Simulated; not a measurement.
# Charge state −1 of As_O in GaBO3 (R-3c), part 2 of 2

Aim: the structure, spin and electronic states of As_O in GaBO3 (R-3c) with charge −1. The model is a cell of 80 host atoms with 1 O taken out and 1 As put in.

Plane-wave PAW DFT, PBEsol and LDA; relaxation and single points of a defect supercell at fixed charge in a uniform background.

So far. Step 3 (Levels and charges at this geometry): Under PBEsol at one point at (¼, ¼, ¼), the highest filled state is spread over 7 of 80 atoms, and the lowest empty one, 2.22 eV above it, is spread over 63 of 80 atoms.

## Step 3: Levels and charges at this geometry (continued)

Electrostatic potential energy in the ab plane at fractional z = 0.276, through the centre, with atoms of Ga and O and As within 0.45 Å of it. With pseudopotentials it is smooth inside the atoms' cores, unlike the true potential.

Ten even steps from '_' (-27 eV) to '@' (14 eV), each cell a mean:
```
@@@@--____::@@@@@@%%==..--%%@@@@@@--____::%%@@@@%%--__::%%@@
@@@@%%==..__##@@@@@@%%****##%%@@@@%%==....**@@@@@@%%++==##%%
@@@@@@%%##**%%@@@@@@@@%%####%%@@@@@@%%##**%%@@@@@@@@%%####%%
%%@@@@%%**++**##@@@@@@@@@@%%%%@@@@@@%%**++**##@@@@@@@@%%%%%%
@@%%%%%%++----==**%%@@@@@@@@@@@@@@%%%%++----==**%%@@@@@@@@@@
@@%%%%%%**--------++%%@@@@@@@@@@@@@@%%**--------++%%@@@@@@@@
@@@@@@@@%%**--------**%%@@@@@@@@@@@@@@%%++--------**@@@@@@@@
@@@@@@@@@@%%**==----++%%@@@@@@@@@@@@@@@@%%**==----++%%@@@@@@
@@@@@@@@@@@@@@%%**++**%%@@@@@@@@@@@@@@@@@@@@%%**++**%%@@@@@@
@@%%%%@@@@@@@@@@%%%%%%%%@@@@@@@@@@%%%%@@@@@@@@%%####%%@@@@@@
@@%%==++%%@@@@@@%%==::**@@@@@@@@%%**++**##%%@@@@**::==%%@@@@
@@%%..__..**@@@@@@++____++@@@@@@%%**++##****%%@@%%--__--%%@@
@@@@++______##@@@@%%==__..##@@@@@@##++@@@@%%**%%%%##--::**@@
@@@@@@**..__++@@@@@@%%**++##%%@@@@@@****@@@@##++%%##****##@@
@@@@@@%%##**##@@@@@@@@%%####%%@@@@@@%%##++##**++##%%##**##%%
@@@@%%##++++**%%@@@@@@@@%%%%%%%%@@@@%%##****++**%%@@@@%%%%%%
@@%%%%##==----==##@@@@@@@@@@@@%%%%%%##++==++**##%%@@@@@@@@@@
@@%%%%%%++--------**@@@@@@@@@@@@%%%%%%++------++%%@@@@@@@@@@
@@@@@@@@%%++------==##@@@@@@@@@@@@%%%%##==------++%%@@@@@@@@
@@@@@@@@@@%%++------**%%@@@@@@@@@@@@@@%%**==------**%%@@@@@@
@@@@@@@@@@@@@@##****##%%@@@@@@@@@@@@@@@@@@##++====**%%@@@@@@
@@@@@@@@@@@@@@@@%%##%%@@@@@@@@@@%%@@@@@@@@@@%%######%%@@@@@@
@@##++**@@@@@@@@##::::**@@@@@@@@##==**%%@@@@@@%%====##@@@@@@
@@**____--%%@@@@%%--__..##@@@@@@**____--%%@@@@@@--__..##@@@@
```
Columns run along a (10.8 Å; values clipped at the 3rd and 97th percentile), rows up along b (10.8 Å). Atoms in or near the plane, at fractional coordinates: Ga at (0.23, 0.25), O at (0.13, 0.48), O at (0.37, 0.03), Ga at (0.25, 0.75), O at (0.12, 0.98), O at (0.38, 0.52), Ga at (0.75, 0.23), As at (0.67, 0.44), O at (0.88, 0.02), Ga at (0.75, 0.75), O at (0.62, 0.98), O at (0.90, 0.54).

## Step 4: Levels and charges at this geometry, LDA

LDA on the same structure is run to see how far the result rests on the functional, though not on the errors that semilocal functionals share. This run also reports how far each state near the gap is spread.

Input file qm1.lda/input.yaml:

```yaml
crystal:
  checkpoint: "../qm1.relax.run"
  host: checkpoint
total_charge: -1
basis:
  ecutwfc: 420
  xc_grid: 2
hamiltonian:
  xc: lda
kpoints:
  mp_grid: { grid: [1, 1, 1], shift: [0.25, 0.25, 0.25] }
scf:
  occupations: { method: fermi_dirac, width: 0.01 }
  max_iter: 100
output:
  forces: true
  eigenvalues: true
  charged_corrections:
    epsilon: [3.9, 3.9, 3.48]
    static_epsilon: [10.39, 10.39, 11.08]
    defect_position: [0.625, 0.474446, 0.275554]
  eigenstates: { localisation: true }
  populations: true
  band_densities: [{ bands: [v1, v1] }, { bands: [c1, c1] }]
  write_density: true
  write_potential: true
  volumetric_format: npy
checkpoint:
  write: "../qm1.lda.run"
  compress: false
  write_wavefunctions: false
  write_every: 100000
```

On the command line:

```
$ dft run input.yaml --threads 4 --pin off --max-ram 6594MiB --backend cpu --events-out ev --progress --plain --runs-dir out
```

It took 27 s on 4 threads of Arm Neoverse V2, shared host; peak memory 1.6 GiB.

Under LDA at one point at (¼, ¼, ¼) the largest force component on this structure is 0.22 eV/Å, so it isn't at rest in these settings.

Under LDA at one point at (¼, ¼, ¼), the highest filled state is spread over 7 of 80 atoms, and the lowest empty one, 2.19 eV above it, is spread over 62 of 80 atoms.

Smooth density of the highest filled band in the ab plane at fractional z = 0.276, through the centre, with atoms of Ga and O and As within 0.45 Å of it.

Values in Å⁻³, 13 rows by 16 columns, each cell a mean:
```
0.00 0.00 0.01 0.00 0.00 0.00 0.00 0.00 0.00 0.00 0.00 0.00 0.00 0.00 0.00 0.00
0.00 0.00 0.00 0.00 0.00 0.00 0.00 0.00 0.00 0.00 0.00 0.00 0.00 0.00 0.00 0.00
0.00 0.00 0.00 0.00 0.00 0.00 0.00 0.00 0.00 0.00 0.00 0.00 0.00 0.00 0.00 0.00
0.00 0.00 0.00 0.00 0.00 0.00 0.00 0.00 0.00 0.00 0.00 0.00 0.00 0.00 0.00 0.00
0.00 0.00 0.00 0.00 0.00 0.00 0.00 0.00 0.01 0.00 0.00 0.00 0.00 0.00 0.00 0.00
0.00 0.00 0.00 0.00 0.00 0.00 0.00 0.01 0.03 0.03 0.01 0.01 0.01 0.03 0.04 0.01
0.00 0.03 0.03 0.01 0.00 0.00 0.01 0.00 0.03 0.08 0.03 0.08 0.08 0.05 0.04 0.03
0.00 0.00 0.01 0.00 0.00 0.00 0.00 0.00 0.01 0.04 0.04 0.03 0.24 0.11 0.02 0.00
0.00 0.00 0.00 0.00 0.00 0.00 0.00 0.00 0.00 0.01 0.02 0.01 0.08 0.09 0.03 0.00
0.01 0.00 0.00 0.00 0.00 0.00 0.00 0.00 0.00 0.00 0.00 0.00 0.00 0.01 0.01 0.00
0.00 0.00 0.00 0.00 0.00 0.00 0.00 0.00 0.00 0.00 0.00 0.00 0.00 0.00 0.00 0.00
0.00 0.00 0.00 0.00 0.00 0.00 0.00 0.00 0.00 0.00 0.00 0.00 0.00 0.00 0.00 0.00
0.00 0.00 0.00 0.00 0.00 0.00 0.00 0.00 0.00 0.00 0.00 0.00 0.00 0.00 0.00 0.00
```
Columns run along a (10.8 Å), rows up along b (10.8 Å). Atoms in or near the plane, at fractional coordinates: Ga at (0.23, 0.25), O at (0.13, 0.48), O at (0.37, 0.03), Ga at (0.25, 0.75), O at (0.12, 0.98), O at (0.38, 0.52), Ga at (0.75, 0.23), As at (0.67, 0.44), O at (0.88, 0.02), Ga at (0.75, 0.75), O at (0.62, 0.98), O at (0.90, 0.54).

From the caveats of place-levels on the PBEsol run of this state at one point at (¼, ¼, ¼), each cut to its opening words:

- charge −1: how wide its charge is, is not read beside other atoms or cores, and a band state would take no correction
- charge −1: its displacements don't fall off away from the defect: farther atoms stand 0.054 Å off the host's places

## Step 5: Results

| Property | Result |
| --- | --- |
| charge | −1 |
| total moment | none, the run has no spin polarisation |
| energy gained in the first finished relaxation of this state as set up | 15.26 eV, from the randomly displaced start |
| largest displacement from the ideal sites (PBEsol) | 0.53 Å |
| neighbours of As46 (PBEsol) | B 1.91, B 2.11, Ga 2.20, Ga 2.23, O 2.61, O 2.63, O 2.63, O 2.65 Å |
| correction by place-levels, image charge and alignment (PBEsol) | -0.09 eV |
| move of As46 off its site | 0.53 Å |
| highest filled state at the first k-point (PBEsol, one point at (¼, ¼, ¼)) | spread over 7 of 80 atoms |
| lowest empty state at the first k-point (PBEsol, one point at (¼, ¼, ¼)) | 2.22 eV above it, spread over 63 of 80 atoms |
| highest filled state at the first k-point (LDA, one point at (¼, ¼, ¼)) | spread over 7 of 80 atoms |
| lowest empty state at the first k-point (LDA, one point at (¼, ¼, ¼)) | 2.19 eV above it, spread over 62 of 80 atoms |

In words: At charge −1 the cell relaxes by 15.26 eV from its start (a figure that depends in part on that start) in its first finished relaxation; after the last one (PBEsol) atoms stand up to 0.53 Å from the ideal sites; at the first k-point (PBEsol, one point at (¼, ¼, ¼)) the highest filled state is spread over 7 of 80 atoms and the lowest empty one lies 2.22 eV above it. place-levels (PBEsol) holds charge −1 at 0 μB, and puts (0/−1) at 2.97 eV above the valence top, with a gap of 4.16 eV. The energy fell by 15.264 eV from the randomly displaced start; against the sites as typed, As46 ends farthest off, by 0.53 Å, once the mean shift is taken out. Limits (PBEsol results): one k-point off the zone centre stands for the whole zone; PBEsol makes the gap too small and tends to spread out bound carriers.

[Logs are printed without paths, hosts, clocks, repeated set-up lines and the standing remarks that a program may print on its own settings, such as how far it seeks lower states.]

[Hosts, paths, dates, database ids (printed as entryN), source tags and the programs' standing remarks are cut or masked in the printed files.]

[A defect's name tells the site on which it was built; relaxed atoms can leave that site.]

[For some hosts the program warned that the k-mesh of the response run may be too coarse for force constants and the static dielectric constant; such warnings are not shown here.]
